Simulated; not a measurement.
# Collinear magnetic orders of VBr3, part 3 of 3

A self-consistent run ends on one state, which hangs on the start. Several orders of VBr3 are therefore started and their energies compared.

Plane-wave spin-polarised DFT; first run at PBEsol with U = 3.2 eV on V d; each input names its own settings.

So far, largest site moment (μB): step 2 (order 1, typed as ferro ++) 1.93; step 3 (run 2 (antiferro q=(0,0,1/2) +−+−)) 1.90.

### 5. Run 4 (antiferro q=(0,1/2,0) +−+−)

Level of this step: PBEsol with U = 3.2 eV on V d; plane-wave spin-polarised DFT, collinear, default PAW files, self-consistent single point.

To compare like with like, the orbital state of the lowest run so far is carried over.

The cell is doubled to 16 atoms to hold this order.

This run holds the same structure in another cell (b 9.943 → 19.885 Å, c 6.727 → 3.363 Å).

input.yaml reads:

```yaml
crystal:
  lattice:
    - [9.9426835991, 0.0, 0.0]
    - [-9.9426835992, 17.2212331572, 0.0]
    - [0.0, 0.0, 3.363495]
  atoms:
    - { symbol: V, position: [0.66666667, 0.166666665, 0.25], spin: 2.0 }
    - { symbol: V, position: [0.66666667, 0.666666665, 0.25], spin: -2.0 }
    - { symbol: V, position: [0.33333333, 0.333333335, 0.75], spin: 2.0 }
    - { symbol: V, position: [0.33333333, 0.833333335, 0.75], spin: -2.0 }
    - { symbol: Br, position: [0.44195, 0.1104875, 0.75] }
    - { symbol: Br, position: [0.44195, 0.6104875, 0.75] }
    - { symbol: Br, position: [0.779025, 0.1104875, 0.75] }
    - { symbol: Br, position: [0.779025, 0.6104875, 0.75] }
    - { symbol: Br, position: [0.779025, 0.279025, 0.75] }
    - { symbol: Br, position: [0.779025, 0.779025, 0.75] }
    - { symbol: Br, position: [0.55805, 0.3895125, 0.25] }
    - { symbol: Br, position: [0.55805, 0.8895125, 0.25] }
    - { symbol: Br, position: [0.220975, 0.3895125, 0.25] }
    - { symbol: Br, position: [0.220975, 0.8895125, 0.25] }
    - { symbol: Br, position: [0.220975, 0.220975, 0.25] }
    - { symbol: Br, position: [0.220975, 0.720975, 0.25] }
magnetization:
  spin_polarized: true
kpoints:
  mp_grid: { grid: [4, 2, 10] }
hamiltonian:
  xc: pbesol
  hubbard:
    occupation_matrices:
      a0_more:
        matrix:
          - [0.9871, 0.0, 0.0, 0.0003, -0.0011]
          - [0.0, 0.3359, -0.0013, 0.0, 0.0]
          - [0.0, -0.0013, 0.3321, 0.0, 0.0]
          - [0.0003, 0.0, 0.0, 0.9326, 0.2154]
          - [-0.0011, 0.0, 0.0, 0.2154, 0.2284]
      a0_less:
        matrix:
          - [0.0522, 0.0, 0.0, 0.0001, -0.0001]
          - [0.0, 0.2119, -0.0005, 0.0, 0.0]
          - [0.0, -0.0005, 0.2104, 0.0, 0.0]
          - [0.0001, 0.0, 0.0, 0.0846, -0.0038]
          - [-0.0001, 0.0, 0.0, -0.0038, 0.097]
      a1_more:
        matrix:
          - [0.9871, 0.0, 0.0, -0.001, -0.0003]
          - [0.0, 0.3319, 0.001, 0.0, 0.0]
          - [0.0, 0.001, 0.3361, 0.0, 0.0]
          - [-0.001, 0.0, 0.0, 0.2179, -0.1971]
          - [-0.0003, 0.0, 0.0, -0.1971, 0.9431]
      a1_less:
        matrix:
          - [0.0522, 0.0, 0.0, -0.0001, 0.0001]
          - [0.0, 0.2103, 0.0004, 0.0, 0.0]
          - [0.0, 0.0004, 0.212, 0.0, 0.0]
          - [-0.0001, 0.0, 0.0, 0.0971, 0.0035]
          - [0.0001, 0.0, 0.0, 0.0035, 0.0844]
    sites:
      - { site: 0, l: d, u_eff: 3.2, starting_ns: [{ spin: up, occupation_matrix: a0_more }, { spin: down, occupation_matrix: a0_less }] }
      - { site: 1, l: d, u_eff: 3.2, starting_ns: [{ spin: up, occupation_matrix: a0_less }, { spin: down, occupation_matrix: a0_more }] }
      - { site: 2, l: d, u_eff: 3.2, starting_ns: [{ spin: up, occupation_matrix: a1_more }, { spin: down, occupation_matrix: a1_less }] }
      - { site: 3, l: d, u_eff: 3.2, starting_ns: [{ spin: up, occupation_matrix: a1_less }, { spin: down, occupation_matrix: a1_more }] }
scf:
  occupations: { method: fermi_dirac, width: 0.1 }
  lower_state_search: "off"
checkpoint:
  write: ground.run
  compress: false
  write_wavefunctions: false
  write_every: 100000
```

Run with:

```bash
dft run input.yaml --threads 8 --pin off --max-ram 15360MiB --backend cpu --events-out ev --progress --plain --runs-dir out
```

Numbers of over 12 decimals in the logs are rounded to 6 here.

The log of the run:

```text
Warning: crystal.symmetry: narrowed to the stabiliser of the occupation matrices — unitary ops 8 → 2, anti-unitary 8 → 2; lowered by the specified shells (site 0, l: d), (site 1, l: d), (site 2, l: d), (site 3, l: d); largest admitted image defect 8.9e-16, smallest excluded 4.3e-1 — at a splitting's scale: the group the occupation matrices' own texture admits
[...]
SCF iter  50: F=—  HF=-44382.409061 eV  |F-HF|=—  |Δ(HF+E_count)|=   3.98e-5  Δρ=1.22e-5 (↑1.11e-5 ↓1.22e-5)  dr2=1.39e-6  dr2_m=3.85e-7  M=0.000 μB ∫|m|=9.900 μB  ethr=1.41e-11  ⟨swp⟩=1.0  Hψ=25153  notcnv=0
Mixer restart at iter 50: flushing history
iteration 50: the SCF's residuals had fallen too slowly under its mixing. It goes on by minimising its free energy, and can end on another state than longer mixing would; under `scf.algorithm: density_mixing` no SCF does so, but by `scf.convergence.dm_fallback`
```

The job ended after 5 min (8 threads of Arm Neoverse V2, shared host; peak memory 6.6 GiB).

Residual by cycle:

cycle, log10 residual and a bar from the least value:
```
        1        1.9 ##############################
        5       -0.5 ######################
       10       -3.7 #############
       14       -5.5 #######
       19       -7.5 #
       23       -7.4 #
       28       -7.7 
       32       -7.7 
       37       -7.6 
       41       -6.6 ###
       46       -6.8 ###
       50       -5.9 ######
```

The run was cut off at its time limit.

After 50 cycles the residual stands at 1.4e-6.

### 6. Run 5 (ferro ++)

A self-consistent run from these starting moments shows which magnetic state they lead to.

The same order again, its shells started from the orbital state of the lowest run.

input.yaml reads:

```yaml
crystal:
  lattice:
    - [9.9426835991, 0.0, 0.0]
    - [-4.9713417996, 8.6106165786, 0.0]
    - [0.0, 0.0, 3.363495]
  atoms:
    - { symbol: V, position: [0.66666667, 0.33333333, 0.25], spin: 2.0 }
    - { symbol: V, position: [0.33333333, 0.66666667, 0.75], spin: 2.0 }
    - { symbol: Br, position: [0.44195, 0.220975, 0.75] }
    - { symbol: Br, position: [0.779025, 0.220975, 0.75] }
    - { symbol: Br, position: [0.779025, 0.55805, 0.75] }
    - { symbol: Br, position: [0.55805, 0.779025, 0.25] }
    - { symbol: Br, position: [0.220975, 0.779025, 0.25] }
    - { symbol: Br, position: [0.220975, 0.44195, 0.25] }
magnetization:
  spin_polarized: true
kpoints:
  mp_grid: { grid: [4, 4, 10] }
hamiltonian:
  xc: pbesol
  hubbard:
    occupation_matrices:
      a0_more:
        matrix:
          - [0.9871, 0.0, 0.0, 0.0003, -0.0011]
          - [0.0, 0.3359, -0.0013, 0.0, 0.0]
          - [0.0, -0.0013, 0.3321, 0.0, 0.0]
          - [0.0003, 0.0, 0.0, 0.9326, 0.2154]
          - [-0.0011, 0.0, 0.0, 0.2154, 0.2284]
      a0_less:
        matrix:
          - [0.0522, 0.0, 0.0, 0.0001, -0.0001]
          - [0.0, 0.2119, -0.0005, 0.0, 0.0]
          - [0.0, -0.0005, 0.2104, 0.0, 0.0]
          - [0.0001, 0.0, 0.0, 0.0846, -0.0038]
          - [-0.0001, 0.0, 0.0, -0.0038, 0.097]
      a1_more:
        matrix:
          - [0.9871, 0.0, 0.0, -0.001, -0.0003]
          - [0.0, 0.3319, 0.001, 0.0, 0.0]
          - [0.0, 0.001, 0.3361, 0.0, 0.0]
          - [-0.001, 0.0, 0.0, 0.2179, -0.1971]
          - [-0.0003, 0.0, 0.0, -0.1971, 0.9431]
      a1_less:
        matrix:
          - [0.0522, 0.0, 0.0, -0.0001, 0.0001]
          - [0.0, 0.2103, 0.0004, 0.0, 0.0]
          - [0.0, 0.0004, 0.212, 0.0, 0.0]
          - [-0.0001, 0.0, 0.0, 0.0971, 0.0035]
          - [0.0001, 0.0, 0.0, 0.0035, 0.0844]
    sites:
      - { site: 0, l: d, u_eff: 3.2, starting_ns: [{ spin: up, occupation_matrix: a0_more }, { spin: down, occupation_matrix: a0_less }] }
      - { site: 1, l: d, u_eff: 3.2, starting_ns: [{ spin: up, occupation_matrix: a1_more }, { spin: down, occupation_matrix: a1_less }] }
scf:
  occupations: { method: fermi_dirac, width: 0.1 }
  lower_state_search: "off"
checkpoint:
  write: ground.run
  compress: false
  write_wavefunctions: false
  write_every: 100000
```

The log of the run:

```text
[...]
Crystal: 8 atoms, lattice volume = 287.958 Å³
Basis set: ecut = 420 eV, 5663 PW (Γ)
Bands: 44, of which v1, the nominal top of the filled ones, is band 34 counted from 1 (33 counted from 0)
Symmetry: 2 space group operations
k-points: 60 of 160 (time reversal used)
[...]
Starting moments: Σ|m| = 4 μB on 2 of 8 sites
[...]
Free energy (F): -22191.205217 eV
[...]
Internal energy: -22191.204069 eV  (E = F + TS)
E sigma→0 (E₀):  -22191.204643 eV
Entropy (-TS):   -0.001148 eV (-0.143 meV/atom)
Fermi energy:    2.204936 eV
[...]
--- Specified on-site occupations, and those of the state reported ---
  electrons in the specified blocks: 6.9443 specified, 6.9367 found
[...]
Occupation matrices written to <dir>
[key lines of the parts left out:]
SCF converged after 20 iterations
Magnetization: 4.0000 μB (36.0000 up, 32.0000 down)
```

Wall time 29 s (8 threads); peak memory 1.7 GiB; 3.8 min of CPU time.

The run ends ferromagnetic, with moments up to 1.93 μB.

It ends on the same state as the earlier run of this order.

### 7. The states side by side

Lowest of the starts tried; no proof of the ground state. Ranking, by row:

| typed order | final state | order kept | energy over the lowest (meV an atom) | energy (meV a magnetic atom) | largest moment (μB) | net moment (μB a cell) | atoms |
| --- | --- | --- | --- | --- | --- | --- | --- |
| antiferro q=(0,0,1/2) +-+- | antiferromagnetic | yes | 0 | 0 | 1.9 | 0 | 16 |
| ferro ++ | ferromagnetic | yes | 5.614 | 22.46 | 1.925 | 4 | 8 |

### 8. What came out

| Quantity | Value |
| --- | --- |
| lowest state found | antiferromagnetic (typed antiferro q=(0,0,1/2) +−+−) |
| largest site moment in that state | 1.90 μB |
| net moment a cell in that state | 0 μB |
| next state | ferromagnetic, 22.5 meV a magnetic atom higher |

In words: Of the runs that finished, the antiferromagnetic state from the start «antiferro q=(0,0,1/2) +−+−» lies lowest, with moments up to 1.90 μB, 22 meV a magnetic atom below the next, a ferromagnetic state. The moments on V change by no more than 2 % between the orders, so they keep their size. Not in the ranking, since the run did not finish: «antiferro q=(0,1/2,0) +−−+» and «antiferro q=(0,1/2,0) +−+−».

To bear in mind: Only 2 distinct collinear end states were compared; further patterns, canted and longer-period orders are not in the ranking. The cell is a computed entry of a database, at its computed volume; whether it is the phase that this substance takes at low temperature was not checked, so the results belong to this structure alone. The program's own search for lower states was off in the run that this rests on.

[Logs and program files are shortened in this print: banners, set-up blocks, solver, clock and traceback lines can be left out without a mark of their own.]

[Logs are printed without paths, hosts, clocks, repeated set-up lines and the standing remarks that a program may print on its own settings, such as how far it seeks lower states.]

[Hosts, paths, dates, database ids (printed as entryN), source tags and the programs' standing remarks are cut or masked in the printed files.]

[Where a cell is said to come from a database of computed structures, the database is the Materials Project.]
